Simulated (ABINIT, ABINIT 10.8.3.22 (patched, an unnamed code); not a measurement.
# CaS (Oldhamite): G0W0 on several meshes in ABINIT

How does the mesh move the gap of CaS (Oldhamite)?

Program: ABINIT 10.8.3.22 (patched build). Level of theory: LDA and many-body steps on it, plane waves. Results are calculated unless marked as measured.

The database entry behind the starting cell differs from later determinations by our own check (0.1 to 0.3 % short, probably kX units), so it need not match the best structure at ambient conditions.

### Step 1. The starting structure

Symmetry: Fm-3m, No. 225, cubic system. Conventional cell: a = 5.686 Å, b = 5.686 Å, c = 5.686 Å, α = 90.00°, β = 90.00°, γ = 90.00°. Nearest to Ca lie 6 S at 2.84 Å. Nearest to S lie 6 Ca at 2.84 Å. Farther neighbours and most contacts between anions are not listed.

Structure file:

```cif
data_structure
_symmetry_space_group_name_H-M 'P 1'
_symmetry_Int_Tables_number 1
_cell_length_a 4.0206
_cell_length_b 4.0206
_cell_length_c 4.0206
_cell_angle_alpha 60.000
_cell_angle_beta 60.000
_cell_angle_gamma 60.000
_cell_volume 45.96
loop_
_atom_site_label
_atom_site_type_symbol
_atom_site_fract_x
_atom_site_fract_y
_atom_site_fract_z
_atom_site_occupancy
Ca1 Ca 0.00000 0.00000 0.00000 1
S2 S 0.50000 0.50000 0.50000 1
```

The cell and positions come from the Crystallography Open Database and are kept as given unless a step says otherwise.

### Step 2. Empty states on the mesh, 4×4×4 mesh, 122 bands

This step: ABINIT 10.8.3.22 (patched build); DFT, LDA, plane waves, norm-conserving pseudopotentials.

The sums over transitions need many empty states on a uniform mesh; this step solves for them.

Input file run.abi:

```
acell 3*1.0 Angstrom
rprim 
  -0.000000000000 2.843000000000 2.843000000000
  2.843000000000 -0.000000000000 2.843000000000
  2.843000000000 2.843000000000 -0.000000000000
ntypat 2
znucl 20 16
natom 2
typat 1 2
xred 
  0.000000000000 0.000000000000 0.000000000000
  0.500000000000 0.500000000000 0.500000000000
pp_dirpath "pseudos"
pseudos "Ca.upf, S.upf"
ecut 30
ngkpt 4 4 4
nshiftk 1
shiftk 0 0 0
kptopt 1
chksymbreak 0
iscf -2
irdden 1
istwfk *1
nband 122
nbdbuf 10
tolwfr 1e-09
nstep 60
prtvol 0
indata_prefix "in"
outdata_prefix "out"
tmpdata_prefix "tmp"
```

Launch:

```
abinit run.abi > log
```

Numbers of over 12 decimals in the logs are rounded to 6 here.

Log:

```text
.Version 10.8.3.22 of ABINIT. v10.8.2 released Aug 2026.

 Symmetries : space group Fm -3 m (#225); Bravais cF (face-center cubic)
[... echo of the input left out ...]
== DATASET  1 ==================================================================
-   mpi_nproc: 1, omp_nthreads: -1 (-1 if OMP is not activated)

--- !DatasetInfo
iteration_state: {dtset: 1, }
dimensions: {natom: 2, nkpt: 8, mband: 122, nsppol: 1, nspinor: 1, nspden: 1, mpw: 2468, }
cutoff_energies: {ecut:  30.0, pawecutdg:  -1.0, }
[...]
3.19024    3.19140    3.19140    3.19140    3.25594    3.25594    3.29288    3.29288
   3.29288    3.32696    3.42977    3.46411    3.46411    3.46411    3.54540    3.66348
   3.66404    3.66463
 prteigrs : prtvol=0 or 1, do not print more k-points.

== END DATASET(S) ==============================================================
================================================================================

 -outvars: echo values of variables after computation  --------
            nband         122
             nkpt           8
          spgroup         225
 [... the other variables as echoed above ...]

 Calculation completed.
```

Elapsed: 47 s, on 1 MPI rank of Arm Neoverse V2, shared host; peak memory 0.1 GiB.

This step gave:

```yaml
gap: 2.141 eV
k_of_the_valence_top: 0, 0, 0
k_of_the_conduction_bottom: 0.5, 0.5, 0
least_direct_gap: 2.965 eV
k_points_computed: 8
lowest_point_of_the_top_converged_band_above_the_valence_top: 85.6002 eV
```

On this mesh the gap is 2.141 eV.

The density comes from a self-consistent run that is not shown.

### Step 3. Screening, 4×4×4 mesh, 50 bands, screening to 114.3 eV

The RPA dielectric matrix is built and inverted for each q.

This step: RPA screening on LDA, plane waves, norm-conserving pseudopotentials.

Edit run.abi of step 2 so:

```diff
@@ -20,10 +20,11 @@
 chksymbreak 0
-iscf -2
-irdden 1
 istwfk *1
-nband 122
-nbdbuf 10
-tolwfr 1e-09
-nstep 60
-prtvol 0
+occopt 1
+irdwfk 1
+optdriver 3
+nband 50
+ecuteps 4.2
+inclvkb 2
+awtr 1
+symchi 1
 indata_prefix "in"
```

Launch:

```
abinit run.abi > log
```

Log:

```text
.Version 10.8.3.22 of ABINIT. v10.8.2 released Aug 2026.

 Symmetries : space group Fm -3 m (#225); Bravais cF (face-center cubic)
[... echo of the input left out ...]
== DATASET  1 ==================================================================
-   mpi_nproc: 1, omp_nthreads: -1 (-1 if OMP is not activated)

--- !DatasetInfo
iteration_state: {dtset: 1, }
dimensions: {natom: 2, nkpt: 8, mband: 50, nsppol: 1, nspinor: 1, nspden: 1, mpw: 2468, }
cutoff_energies: {ecut:  30.0, pawecutdg:  -1.0, }
electrons: {nelect:   1.60000000E+01, charge:   0.00000000E+00, occopt:   1.00000000E+00, tsmear:   1.00000000E-02, }

 SCREENING: Calculation of the susceptibility and dielectric matrices

 Based on a program developped by R.W. Godby, V. Olevano, G. Onida, and L. Reining.
 Incorporated in ABINIT by V. Olevano, G.-M. Rignanese, and M. Torrent.
.Using double precision arithmetic ; gwpc =  8

[... cell and pseudopotentials left out ...]
--------------------------------------------------------------------------------

 ==== K-mesh for the wavefunctions ====
 Number of points in the irreducible wedge :     8
[... list of points left out ...]
 Together with 48 symmetry operations and time-reversal symmetry
 yields    64 points in the full Brillouin Zone.

 ==== Q-mesh for the screening function ====
 Number of points in the irreducible wedge :     8
[... list of points left out ...]
 Together with 48 symmetry operations and time-reversal symmetry
 yields    64 points in the full Brillouin Zone.

 setmesh: FFT mesh size selected  =    25x   25x   25
          total number of points  =        15625

 vcoul_init : cutoff-mode = AUXILIARY_FUNCTION
 q-points for optical limit:   1
     1)      0.000010    0.000020    0.000030

- screening: taking advantage of time-reversal symmetry
- Maximum band index for partially occupied states nbvw = 8
- Remaining bands to be divided among processors   nbcw = 42
- Number of bands treated by each node ~42

 Number of electrons calculated from density =   16.0000; Expected =   16.0000
 average of density, n =  0.051590
 r_s =    1.6664
 omega_plasma =   21.9097 [eV]

 calculating chi0 at frequencies [eV] :
  1    0.000000E+00    0.000000E+00
  2    0.000000E+00    2.190973E+01

--------------------------------------------------------------------------------
  q-point number  1        q = ( 0.000000, 0.000000, 0.000000) [r.l.u.]
--------------------------------------------------------------------------------
[... chi0 elements left out ...]
 For q-point:  0.000010 0.000020 0.000030
  dielectric constant =   5.4187
  dielectric constant without local fields =   6.3226

  Average fulfillment of the sum rule on Im[epsilon] for q-point    1 :     57.58  [%]
[... wings left out ...]
  q-point number  2        q = ( 0.250000, 0.000000, 0.000000) [r.l.u.]
--------------------------------------------------------------------------------
[... chi0 elements left out ...]
  Average fulfillment of the sum rule on Im[epsilon] for q-point    2 :     71.50  [%]

 [... 6 further q-points ...]
```

Run time: 13 s. Hardware: 1 MPI rank; peak memory 0.19 GiB.

Numbers from this step:

```yaml
eps_infinity_with_local_fields_on_this_mesh_along_the_program_s_q_direction: 5.419
the_same_without_local_fields: 6.323
plasma_frequency: 21.91 eV
plane_waves_in_the_screening_matrix: 137
```

Local fields lower ε∞ by 14 %. On a Γ-centred mesh this coarse the value itself is usually too large, while a short band sum pulls it down.

### Step 4. 4×4×4

The self-energy is evaluated for the states that the input lists, and the levels follow from it, in one-shot runs by the linearised quasiparticle equation.

This step: G0W0 on LDA, plane waves, norm-conserving pseudopotentials.

Edit run.abi of step 3 so:

```diff
@@ -23,8 +23,17 @@
 irdwfk 1
-optdriver 3
+optdriver 4
 nband 50
+gwcalctyp 0
+ecutsigx 30
+symsigma 1
+nkptgw 2
+kptgw 
+  0.0000000000 0.0000000000 0.0000000000
+  0.5000000000 0.5000000000 0.0000000000
+bdgw 
+  6 12
+  7 10
 ecuteps 4.2
-inclvkb 2
-awtr 1
-symchi 1
+irdscr 1
+ppmodel 1
 indata_prefix "in"
```

Launch:

```
abinit run.abi > log
```

Log:

```text
.Version 10.8.3.22 of ABINIT. v10.8.2 released Aug 2026.

 Symmetries : space group Fm -3 m (#225); Bravais cF (face-center cubic)
[... echo of the input left out ...]
== DATASET  1 ==================================================================
-   mpi_nproc: 1, omp_nthreads: -1 (-1 if OMP is not activated)

--- !DatasetInfo
iteration_state: {dtset: 1, }
dimensions: {natom: 2, nkpt: 8, mband: 50, nsppol: 1, nspinor: 1, nspden: 1, mpw: 2468, }
cutoff_energies: {ecut:  30.0, pawecutdg:  -1.0, }
electrons: {nelect:   1.60000000E+01, charge:   0.00000000E+00, occopt:   1.00000000E+00, tsmear:   1.00000000E-02, }

 SIGMA: Calculation of the GW corrections

 Based on a program developped by R.W. Godby, V. Olevano, G. Onida, and L. Reining.
 Incorporated in ABINIT by V. Olevano, G.-M. Rignanese, and M. Torrent.
.Using double precision arithmetic ; gwpc =  8

[... cell and pseudopotentials left out ...]
--------------------------------------------------------------------------------

 ==== K-mesh for the wavefunctions ====
 Number of points in the irreducible wedge :     8
[... list of points left out ...]
 Together with 48 symmetry operations and time-reversal symmetry
 yields    64 points in the full Brillouin Zone.

 ==== Q-mesh for screening function ====
 Number of points in the irreducible wedge :     8
[... list of points left out ...]
 Together with 48 symmetry operations and time-reversal symmetry
 yields    64 points in the full Brillouin Zone.

 vcoul_init : cutoff-mode = AUXILIARY_FUNCTION
 q-points for optical limit:   1
     1)      0.000010    0.000020    0.000030
 setmesh: FFT mesh size selected  =    40x   40x   40
          total number of points  =        64000

 Number of electrons calculated from density =   16.0000; Expected =   16.0000
 average of density, n =  0.051590
 r_s =    1.6664
 omega_plasma =   21.9097 [eV]

 === KS Band Gaps ===
  >>>> For spin  1
   Minimum direct gap =   2.9650 [eV], located at k-point      :   0.5000  0.5000  0.0000
   Fundamental gap    =   2.1409 [eV], Top of valence bands at :   0.0000  0.0000  0.0000
                                       Bottom of conduction at :   0.5000  0.5000  0.0000
 SIGMA fundamental parameters:
 PLASMON POLE MODEL  1
 number of plane-waves for SigmaX                 2421
 number of plane-waves for SigmaC and W            137
 number of plane-waves for wavefunctions          2421
 number of bands                                    50
 number of independent spin polarizations            1
 number of spinorial components                      1
 number of k-points in IBZ                           8
 number of q-points in IBZ                           8
 number of symmetry operations                      48
 number of k-points in BZ                           64
 number of q-points in BZ                           64
 number of frequencies for dSigma/dE                 9
 frequency step for dSigma/dE [eV]                0.25
 number of omega for Sigma on real axis              0
 max omega for Sigma on real axis  [eV]           0.00
 zcut for avoiding poles [eV]                     0.10

 EPSILON^-1 parameters (SCR file):
 dimension of the eps^-1 matrix on file            137
 dimension of the eps^-1 matrix used               137
 number of plane-waves for wavefunctions          2421
 number of bands                                    50
 number of q-points in IBZ                           8
 number of frequencies                               2
 number of real frequencies                          1
 number of imag frequencies                          1

 matrix elements of self-energy operator (all in [eV])

 Perturbative Calculation

--- !SelfEnergy_ee
iteration_state: {dtset: 1, }
kpoint     : [   0.000,    0.000,    0.000, ]
spin       : 1
KS_gap     :    3.902
QP_gap     :    5.459
Delta_QP_KS:    1.556
data: !SigmaeeData |
     Band     E0 <VxcDFT>   SigX SigC(E0)      Z dSigC/dE  Sig(E)    E-E0       E
        6   4.004 -13.024 -16.098   2.136   0.784  -0.276 -13.759  -0.735   3.268
        7   4.004 -13.024 -16.098   2.136   0.784  -0.276 -13.759  -0.735   3.268
        8   4.004 -13.024 -16.098   2.136   0.784  -0.276 -13.759  -0.735   3.268
        9   7.906  -9.868  -5.092  -3.769   0.816  -0.226  -9.047   0.821   8.727
       10   7.968 -12.379  -6.169  -4.034   0.809  -0.236 -10.618   1.762   9.730
       11   7.968 -12.379  -6.169  -4.034   0.809  -0.236 -10.618   1.762   9.730
       12   7.968 -12.379  -6.169  -4.034   0.809  -0.236 -10.618   1.762   9.730

--- !SelfEnergy_ee
iteration_state: {dtset: 1, }
kpoint     : [   0.500,    0.500,    0.000, ]
spin       : 1
KS_gap     :    2.965
QP_gap     :    5.050
Delta_QP_KS:    2.085
data: !SigmaeeData |
     Band     E0 <VxcDFT>   SigX SigC(E0)      Z dSigC/dE  Sig(E)    E-E0       E
        7   3.180 -12.597 -15.985   2.343   0.781  -0.280 -13.413  -0.816   2.364
        8   3.180 -12.597 -15.985   2.343   0.781  -0.280 -13.413  -0.816   2.364
        9   6.144 -10.499  -5.428  -3.519   0.818  -0.222  -9.229   1.269   7.414
       10   9.468 -15.088  -8.111  -4.120   0.803  -0.245 -12.794   2.294  11.762

== END DATASET(S) ==============================================================
================================================================================

 -outvars: echo values of variables after computation  --------
           etotal      0.0000000000E+00
            nband          50
             nkpt           8
          spgroup         225
 [... the other variables as echoed above ...]

 Calculation completed.
```

Elapsed: 6.3 s, on 1 MPI rank; peak memory 0.2 GiB.

Numbers from this step:

```yaml
g0w0_gap_on_the_points_computed: 4.146 eV
starting_gap_on_the_mesh: 2.141 eV
k_of_the_valence_top: 0, 0, 0
k_of_the_conduction_bottom: 0.5, 0.5, 0
z_at_the_valence_top: 0.784
z_at_the_conduction_bottom: 0.818
least_direct_g0w0_gap_on_the_computed_points: 5.05 eV
```

The gap on the mesh goes from 2.14 eV to 4.15 eV, a correction of +2.01 eV.

### Step 5. Empty states on the mesh, 6×6×6 mesh, 54 bands

This step: DFT, LDA, plane waves, norm-conserving pseudopotentials.

Edit run.abi of step 4 so:

```diff
@@ -15,3 +15,3 @@
 ecut 30
-ngkpt 4 4 4
+ngkpt 6 6 6
 nshiftk 1
@@ -20,20 +20,10 @@
 chksymbreak 0
+iscf -2
+irdden 1
 istwfk *1
-occopt 1
-irdwfk 1
-optdriver 4
-nband 50
-gwcalctyp 0
-ecutsigx 30
-symsigma 1
-nkptgw 2
-kptgw 
-  0.0000000000 0.0000000000 0.0000000000
-  0.5000000000 0.5000000000 0.0000000000
-bdgw 
-  6 12
-  7 10
-ecuteps 4.2
-irdscr 1
-ppmodel 1
+nband 54
+nbdbuf 4
+tolwfr 1e-09
+nstep 60
+prtvol 0
 indata_prefix "in"
```

Launch:

```
abinit run.abi > log
```

Log:

```text
.Version 10.8.3.22 of ABINIT. v10.8.2 released Aug 2026.

 Symmetries : space group Fm -3 m (#225); Bravais cF (face-center cubic)
[... echo of the input left out ...]
== DATASET  1 ==================================================================
-   mpi_nproc: 1, omp_nthreads: -1 (-1 if OMP is not activated)

--- !DatasetInfo
iteration_state: {dtset: 1, }
dimensions: {natom: 2, nkpt: 16, mband: 54, nsppol: 1, nspinor: 1, nspden: 1, mpw: 2457, }
cutoff_energies: {ecut:  30.0, pawecutdg:  -1.0, }
[...]
1.19877    1.19877    1.19877    1.52722    1.61540    1.61540    1.61540    1.63055
   1.63055    1.64242    1.64242    1.64242    1.66891    1.66891    1.66891    1.71485
   1.75040    1.75040    1.75040    1.79010    1.79010    1.79187
 prteigrs : prtvol=0 or 1, do not print more k-points.

== END DATASET(S) ==============================================================
================================================================================

 -outvars: echo values of variables after computation  --------
            nband          54
             nkpt          16
          spgroup         225
 [... the other variables as echoed above ...]

 Calculation completed.
```

It took 34 s on 1 MPI rank; peak memory 0.09 GiB.

This step gave:

| Quantity | Value |
| --- | --- |
| gap | 2.141 eV |
| k of the valence top | 0, 0, 0 |
| k of the conduction bottom | 0.5, 0.5, 0 |
| least direct gap | 2.965 eV |
| k points computed | 16 |
| lowest point of the top converged band, above the valence top | 42.60 eV |

On this mesh the gap is 2.141 eV.

(Part 1 of 2 ends here.)

[Paths, hosts, dates, memory and timing lines, banners, echoed tables and standing remarks are left out of the program output.]

[Logs are printed without paths, hosts, clocks, repeated set-up lines and the standing remarks that a program may print on its own settings, such as how far it seeks lower states.]

[Runs of the session that timed out or met a known fault of the program may be left out.]

[Hosts, paths, dates, database ids (printed as entryN), source tags and the programs' standing remarks are cut or masked in the printed files.]

[G0W0 gaps are taken among the corrected bands and points alone; a level outside them can change the order at an edge.]

[Where the unnamed code stands beside ABINIT at settings called matched, ABINIT's density can come from a denser mesh and the files from another edition; pairs whose starting gaps differed by over 0.03 eV were left out, so agreement reads better than it is.]
